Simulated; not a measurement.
**The energy per atom of SrB6 (Pm-3m)**

Wanted: SrB6 (Pm-3m) at rest, in the settings of the defect cells.

Calculated with an electronic-structure code; plane-wave PAW DFT, PBEsol; relaxation of a reference phase for chemical potentials; PAW set soft_1.

### Step 1. The structure

The structure is cubic, space group Pm-3m (No. 221). Conventional cell: a = 4.190 Å, b = 4.190 Å, c = 4.190 Å, α = 90.00°, β = 90.00°, γ = 90.00°. Sr has 24 B at 3.08 Å nearest. B has 6 B at 1.70 to 2.49 Å and 4 Sr at 3.08 Å nearest. Farther neighbours are not listed.

### Step 2. Reference phase

Cell and atoms are relaxed together, until forces and stress fall under their thresholds.

pbesol/input.yaml

```yaml
crystal:
  lattice:
    - [4.190206, 0.0, 0.0]
    - [0.0, 4.190206, 0.0]
    - [0.0, 0.0, 4.190206]
  atoms:
    - { symbol: Sr, position: [0.0, 0.0, 0.0] }
    - { symbol: B, position: [0.20313881, 0.5, 0.5] }
    - { symbol: B, position: [0.5, 0.5, 0.79686119] }
    - { symbol: B, position: [0.5, 0.5, 0.20313881] }
    - { symbol: B, position: [0.5, 0.20313881, 0.5] }
    - { symbol: B, position: [0.5, 0.79686119, 0.5] }
    - { symbol: B, position: [0.79686119, 0.5, 0.5] }
basis:
  ecutwfc: 420
  xc_grid: 2
hamiltonian:
  xc: pbesol
  pseudopotentials: { kind: paw, paw: { folder: soft_1 }, xc_functional: pbe }
kpoints:
  mp_grid: { grid: [9, 9, 9] }
scf:
  occupations: { method: fermi_dirac, width: 0.05 }
  max_iter: 150
output:
  forces: true
  stress: true
relax:
  f_tol: 0.01
  max_steps: 60
  cell: {}
checkpoint:
  write: "../pbesol.run"
  compress: false
  write_wavefunctions: false
  write_every: 100000
```

Run with:

```sh
$ dft run input.yaml --threads 4 --pin off --max-ram 7536MiB --backend cpu --events-out ev --progress --plain --runs-dir out
```

Numbers of over 12 decimals in the logs are rounded to 6 here.

What it wrote:

```text
[... repeated set-up lines and file paths are left out, and long positions are rounded to six places ...]
Engine: dft, aarch64-unknown-linux-gnu
Pseudopotentials: kind: paw
Pseudopotential: Sr, paw, valence charge 10, recommended cutoff 420 eV (normal), soft_1/Sr.paw
Pseudopotential: B, paw, valence charge 3, recommended cutoff 420 eV (normal), soft_1/B.paw
Functional definition: PBEsol
  exchange = pbesol_x
  correlation = pbesol_c
Crystal: 7 atoms, lattice volume = 73.571 Å³
Basis set: ecut = 420 eV, 1419 PW (Γ), exchange–correlation on 60×60×60 points (8 copies of the dense FFT grid, shifted against one another)
Bands: 21, of which v1, the nominal top of the filled ones, is band 14 counted from 1 (13 counted from 0)
Symmetry: 48 space group operations
Space group: Pm-3m (ITA 221), of the structure as read, at distance tolerance 4.2e-5 Å
k-points: 35 of 729
Non-local potential: Sr, projectors of the file, l = 0: 3, l = 1: 2, l = 2: 2
Non-local potential: B, projectors of the file, l = 0: 2, l = 1: 2, l = 2: 1
PAW form: soft (Blöchl's): semilocal exchange-correlation on the pseudo side does not see the compensation charge
PAW frozen core: Sr, regenerated for the run's functional, and the local potential with it (the file was generated under x = pbe(κ = 0.804, μ = 0.219515), c = pbe(β = 0.066725))
PAW frozen core: B, regenerated for the run's functional, and the local potential with it (the file was generated under x = pbe(κ = 0.804, μ = 0.219515), c = pbe(β = 0.066725))
PAW one-centre angular grid: Sr, 110 points (default); XC on 64 Gauss nodes
PAW one-centre angular grid: B, 110 points (default); XC on 64 Gauss nodes
Initial density: superposition of atomic densities (chi_scale 0.1, normalization cell, long waves kept (reshape's long-wave potential 0.00 eV rms))
Initial wavefunctions: pseudopotential atomic-orbital guess
Functional: x = pbesol(κ = 0.804, μ = 0.123457), c = pbesol(β = 0.046)
SCF iter   1: F=—  HF=-4413.639585 eV  |F-HF|=—  |Δ(HF+E_count)|=         —  Δρ=7.07e-2  dr2=6.75e0  ethr=3.10e-3  ⟨swp⟩=8.9  Hψ=5142  notcnv=0  defer=2
preconditioner: auto → Resta (q_TF=auto, 2.323 Å⁻¹)  ε∞=3.6  [insulator: Δε(μ)=1.180 eV  Ē_g=13.599 eV  σ=0.050 eV  W_gap=1.00  n_scr=18 (ndim 8)  ℏωp=22.1 eV  f_vac=0.000  D(μ)=0.00/eV (n_scr^D=0)  ε∞_Penn≈3.6]
SCF iter   2: F=—  HF=-4411.804464 eV  |F-HF|=—  |Δ(HF+E_count)|=    1.84e0  Δρ=3.27e-2  dr2=1.33e0  ethr=3.10e-3  ⟨swp⟩=3.0  Hψ=1636  notcnv=0  defer=64
SCF iter   3: F=—  HF=-4411.370719 eV  |F-HF|=—  |Δ(HF+E_count)|=   4.34e-1  Δρ=4.24e-3  dr2=1.30e-2  ethr=3.10e-3  ⟨swp⟩=3.2  Hψ=1291  notcnv=0  defer=64
SCF iter   4: F=—  HF=-4411.374076 eV  |F-HF|=—  |Δ(HF+E_count)|=   3.36e-3  Δρ=8.59e-4  dr2=4.87e-4  ethr=4.65e-5  ⟨swp⟩=3.1  Hψ=1561  notcnv=0  defer=62
SCF iter   5: F=—  HF=-4411.374461 eV  |F-HF|=—  |Δ(HF+E_count)|=   3.85e-4  Δρ=1.27e-4  dr2=5.57e-6  ethr=1.74e-6  ⟨swp⟩=2.6  Hψ=1142  notcnv=0  defer=62
SCF iter   6: F=—  HF=-4411.374434 eV  |F-HF|=—  |Δ(HF+E_count)|=   2.65e-5  Δρ=2.62e-5  dr2=3.60e-7  ethr=1.99e-8  ⟨swp⟩=2.3  Hψ=1161  notcnv=0  defer=62
SCF iter   7: F=-4411.374435 eV  HF=-4411.374435 eV  |F-HF|=6.14e-9  |Δ(HF+E_count)|=   4.85e-7  Δρ=3.25e-6  dr2=6.30e-9  ethr=3.57e-10  ⟨swp⟩=5.1  Hψ=2680  notcnv=0
SCF 1 converged in 7 iterations: F = -4411.374435 eV  dr2 = 6.30e-9
  greatest PAW one-centre occupation: 0.986 electrons in one spin orbital (limit 2), on the Sr atom at site 0 (counted from 0), in its partial waves of l = 0
relax step   1: F+E_penalty+E_count = -4411.37443481 eV  Δ(F+E_penalty+E_count) = +0.000e0 eV  max|allowed force component| = 1.397e-2 eV/Å  Δτ_max = 0.0000 Å  P = -1.867 GPa  Ω = 73.571 Å³  (7 SCF iters, dr2 threshold 1.00e-7 eV, accepted)
[... the SCF cycles and remarks between the steps are left out from here to the last step ...]
relax step   2: F+E_penalty+E_count = -4411.37999583 eV  Δ(F+E_penalty+E_count) = -5.561e-3 eV  max|allowed force component| = 2.621e-2 eV/Å  Δτ_max = 0.0015 Å  P = -0.591 GPa  Ω = 72.918 Å³  energy of the carried Pulay correction = +5.903e-4 eV  (4 SCF iters, dr2 threshold 7.00e-7 eV, accepted)
relax step   3: F+E_penalty+E_count = -4411.38072653 eV  Δ(F+E_penalty+E_count) = -7.307e-4 eV  max|allowed force component| = 1.575e-2 eV/Å  Δτ_max = 0.0001 Å  P = -0.023 GPa  Ω = 72.652 Å³  energy of the carried Pulay correction = +8.320e-4 eV  (4 SCF iters, dr2 threshold 7.00e-7 eV, accepted)
relax step   4: F+E_penalty+E_count = -4411.38074082 eV  Δ(F+E_penalty+E_count) = -1.430e-5 eV  max|allowed force component| = 4.403e-3 eV/Å  Δτ_max = 0.0002 Å  P = -0.001 GPa  Ω = 72.649 Å³  energy of the carried Pulay correction = +8.354e-4 eV  (4 SCF iters, dr2 threshold 1.55e-8 eV, accepted)
Initial wavefunctions: pseudopotential atomic-orbital guess (no wavefunctions were taken with the density)
iter 1 solved again at ethr=8.18e-6 eV; its pass at ethr=3.10e-3 eV (dr2=2.29e-3 eV) is discarded
SCF iter   1: F=—  HF=-4411.379956 eV  |F-HF|=—  |Δ(HF+E_count)|=         —  Δρ=2.87e-5  dr2=8.75e-8  ethr=8.18e-6  ⟨swp⟩=3.1  Hψ=7025  notcnv=0
eigensolver tolerance schedule: the retry pair's looser diagonalisation over-reported the residual by 26165.58 of it (diagonalisation noise at an unbounded share of the residual, at the tolerance the schedule requests for it); [...]
SCF iter   2: F=—  HF=-4411.379931 eV  |F-HF|=—  |Δ(HF+E_count)|=   2.55e-5  Δρ=1.53e-5  dr2=2.30e-8  ethr=3.13e-10  ⟨swp⟩=4.1  Hψ=1978  notcnv=0
SCF iter   3: F=—  HF=-4411.379931 eV  |F-HF|=—  |Δ(HF+E_count)|=   4.28e-8  Δρ=5.27e-6  dr2=2.79e-9  ethr=8.22e-11  ⟨swp⟩=2.0  Hψ=1118  notcnv=0
SCF iter   4: F=—  HF=-4411.379931 eV  |F-HF|=—  |Δ(HF+E_count)|=   5.69e-9  Δρ=3.76e-7  dr2=9.22e-11  ethr=9.98e-12  ⟨swp⟩=2.0  Hψ=1229  notcnv=0
SCF iter   5: F=-4411.379931 eV  HF=-4411.379931 eV  |F-HF|=1.46e-11  |Δ(HF+E_count)|=  9.09e-12  Δρ=1.57e-7  dr2=1.84e-11  ethr=1.00e-12  ⟨swp⟩=4.2  Hψ=2353  notcnv=0
SCF 5 converged in 5 iterations: F = -4411.379931 eV  dr2 = 1.84e-11
relax step   5: F+E_penalty+E_count = -4411.37993077 eV  Δ(F+E_penalty+E_count) = +8.101e-4 eV  max|allowed force component| = 4.057e-3 eV/Å  Δτ_max = 0.0000 Å  P = -0.018 GPa  Ω = 72.649 Å³  stress off target by 1.77e-2 GPa  SCF on the basis re-selected at this cell (its energy is not comparable with the rows above)  (5 SCF iters)
basis re-selected at this cell: Δ(F+E_penalty+E_count) = +8.101e-4 eV, ΔP = -0.017 GPa vs the last step (what re-selecting the basis moved, of the pressure what is left beyond the Pulay correction that the steps carried, after the strain that the cell walked [...]
SCF converged after 5 iterations
Free energy (F): -4411.379931 eV
Harris-Foulkes:  -4411.379931 eV  (|F-HF|=1.46e-11)
Internal energy: -4411.378517 eV  (E = F + TS)
E sigma→0 (E₀):  -4411.379224 eV
Entropy (-TS):   -0.001414 eV (-0.202 meV/atom)
Fermi energy:    8.940173 eV
--- Per-component energies (eV) ---
  E_band       = -25.283004
  E_kinetic    = 535.692167
  E_local      = -734.191885  (includes V_loc(G=0)·N_el)
  E_nonlocal   = 281.767193
  E_hartree    = 170.159240
  E_xc         = -372.080078
  E_vxc        = -389.840213  (∫ρ·V_xc dr)
  E_paw        = -3090.524283  (= ΣΔE_a)
  E_vpaw       = -59.028794  (= ΣTr[D̂ρ^β])
  E_aug_tail   = 0.000024  (compensation charges beyond the density's cutoff)
  E_ewald      = -1202.423508
  E_core_change = 0.222613  (= ΣΔE_core)
  E_smearing   = -0.001414  (= −TS)
  E_closure    = 0.000000  (closes the sum)
  Σ components = -4411.379931   (vs F -4411.379931, Δ=0.00e0)
--- Forces (eV/Å), atoms counted from 1 ---
  atom   1  Sr     0.00000000     0.00000000     0.00000000
  atom   2  B      0.00405662    -0.00000000    -0.00000000
  atom   3  B      0.00000000     0.00000000    -0.00405662
  atom   4  B     -0.00000000    -0.00000000     0.00405662
  atom   5  B      0.00000000     0.00405662    -0.00000000
  atom   6  B     -0.00000000    -0.00405662     0.00000000
  atom   7  B     -0.00405662     0.00000000     0.00000000
  max |Σ_I F_I| component: 6.90e-18 eV/Å
--- Stress (GPa, compression-positive) ---
       -0.017747       0.000000      -0.000000
        0.000000      -0.017747      -0.000000
        0.000000      -0.000000      -0.017747
  P = ⅓ Tr σ = -0.0177 GPa (-0.177 kbar)
--- Relaxed structure (4 steps of the walk, 4 accepted, 1 SCFs on fresh bases) ---
  F+E_penalty+E_count = -4411.37993077 eV   max|allowed force component| = 4.057e-3 eV/Å   (the final SCF, on the basis selected at the relaxed cell)
  cell:  # Å, volume = 72.6486 Å³
    - [4.172622, 0, 0]
    - [0, 4.172622, 0.0]
    - [0, 0.0, 4.172622]
  atoms:
    - { symbol: Sr, position: [0, 0, 0] }
    - { symbol: B, position: [0.202799, 0.5, 0.5] }
    - { symbol: B, position: [0.5, 0.5, 0.797201] }
    - { symbol: B, position: [0.5, 0.5, 0.202799] }
    - { symbol: B, position: [0.5, 0.202799, 0.5] }
    - { symbol: B, position: [0.5, 0.797201, 0.5] }
    - { symbol: B, position: [0.797201, 0.5, 0.5] }
```

Run time: 7.5 s. Hardware: 4 threads of Arm Neoverse N1, shared host; peak memory 0.34 GiB.

Step by step:

| step | energy less that of the first step (eV) | largest force component (eV/Å) | pressure (GPa) | volume (Å³) |
| --- | --- | --- | --- | --- |
| 1 | 0.0000 | 0.0140 | -1.87 | 73.57 |
| 2 | -0.0056 | 0.0262 | -0.59 | 72.92 |
| 3 | -0.0063 | 0.0157 | -0.02 | 72.65 |
| 4 | -0.0063 | 0.0044 | 0.00 | 72.65 |
| 5* | -0.0055 | 0.0041 | -0.02 | 72.65 |

Relaxation steps marked * repeat the geometry before them on a plane-wave basis chosen anew for their cell, so energy and pressure can jump there.

Forces are held to the 48 operations that the run works with; a distortion that breaks them can't arise in this run.

| conventional cell, symmetrised | before | after | change |
| --- | --- | --- | --- |
| a (Å) | 4.190 | 4.173 | -0.4 % |
| b (Å) | 4.190 | 4.173 | -0.4 % |
| c (Å) | 4.190 | 4.173 | -0.4 % |
| volume (Å³/atom) | 10.51 | 10.38 | -1.3 % |

The relaxed structure:

```xyz
7
Lattice="4.1726 0.0000 0.0000 0.0000 4.1726 0.0000 0.0000 0.0000 4.1726" Properties=species:S:1:pos:R:3 pbc="T T T"
Sr    0.0000    0.0000    0.0000
B     0.8462    2.0863    2.0863
B     2.0863    2.0863    3.3264
B     2.0863    2.0863    0.8462
B     2.0863    0.8462    2.0863
B     2.0863    3.3264    2.0863
B     3.3264    2.0863    2.0863
```

Numbers from this step:

```
energy per atom on the program's zero : -630.1970 eV
```

The relaxation ends with a largest force component of 0.0041 eV/Å and a pressure of -0.02 GPa.

### Step 3. Outcome

```
formation energy from Sr (fcc) and B (alpha-rhombohedral (B12)) : -0.447 eV/atom
volume per atom, start and end                                  : 10.51 and 10.38 Å³
cell vectors at the end, lengths                                : 4.173, 4.173, 4.173 Å
```

The cell shrank by 1.3 % in volume. The energy per atom is on the program's own zero and has a meaning only in differences between runs alike.

[Logs are printed without paths, hosts, clocks, repeated set-up lines and the standing remarks that a program may print on its own settings, such as how far it seeks lower states.]

[Elemental Th, Pa, Ac and Ra were run at their measured lattice, without relaxation.]

[Hosts, paths, dates, database ids (printed as entryN), source tags and the programs' standing remarks are cut or masked in the printed files.]
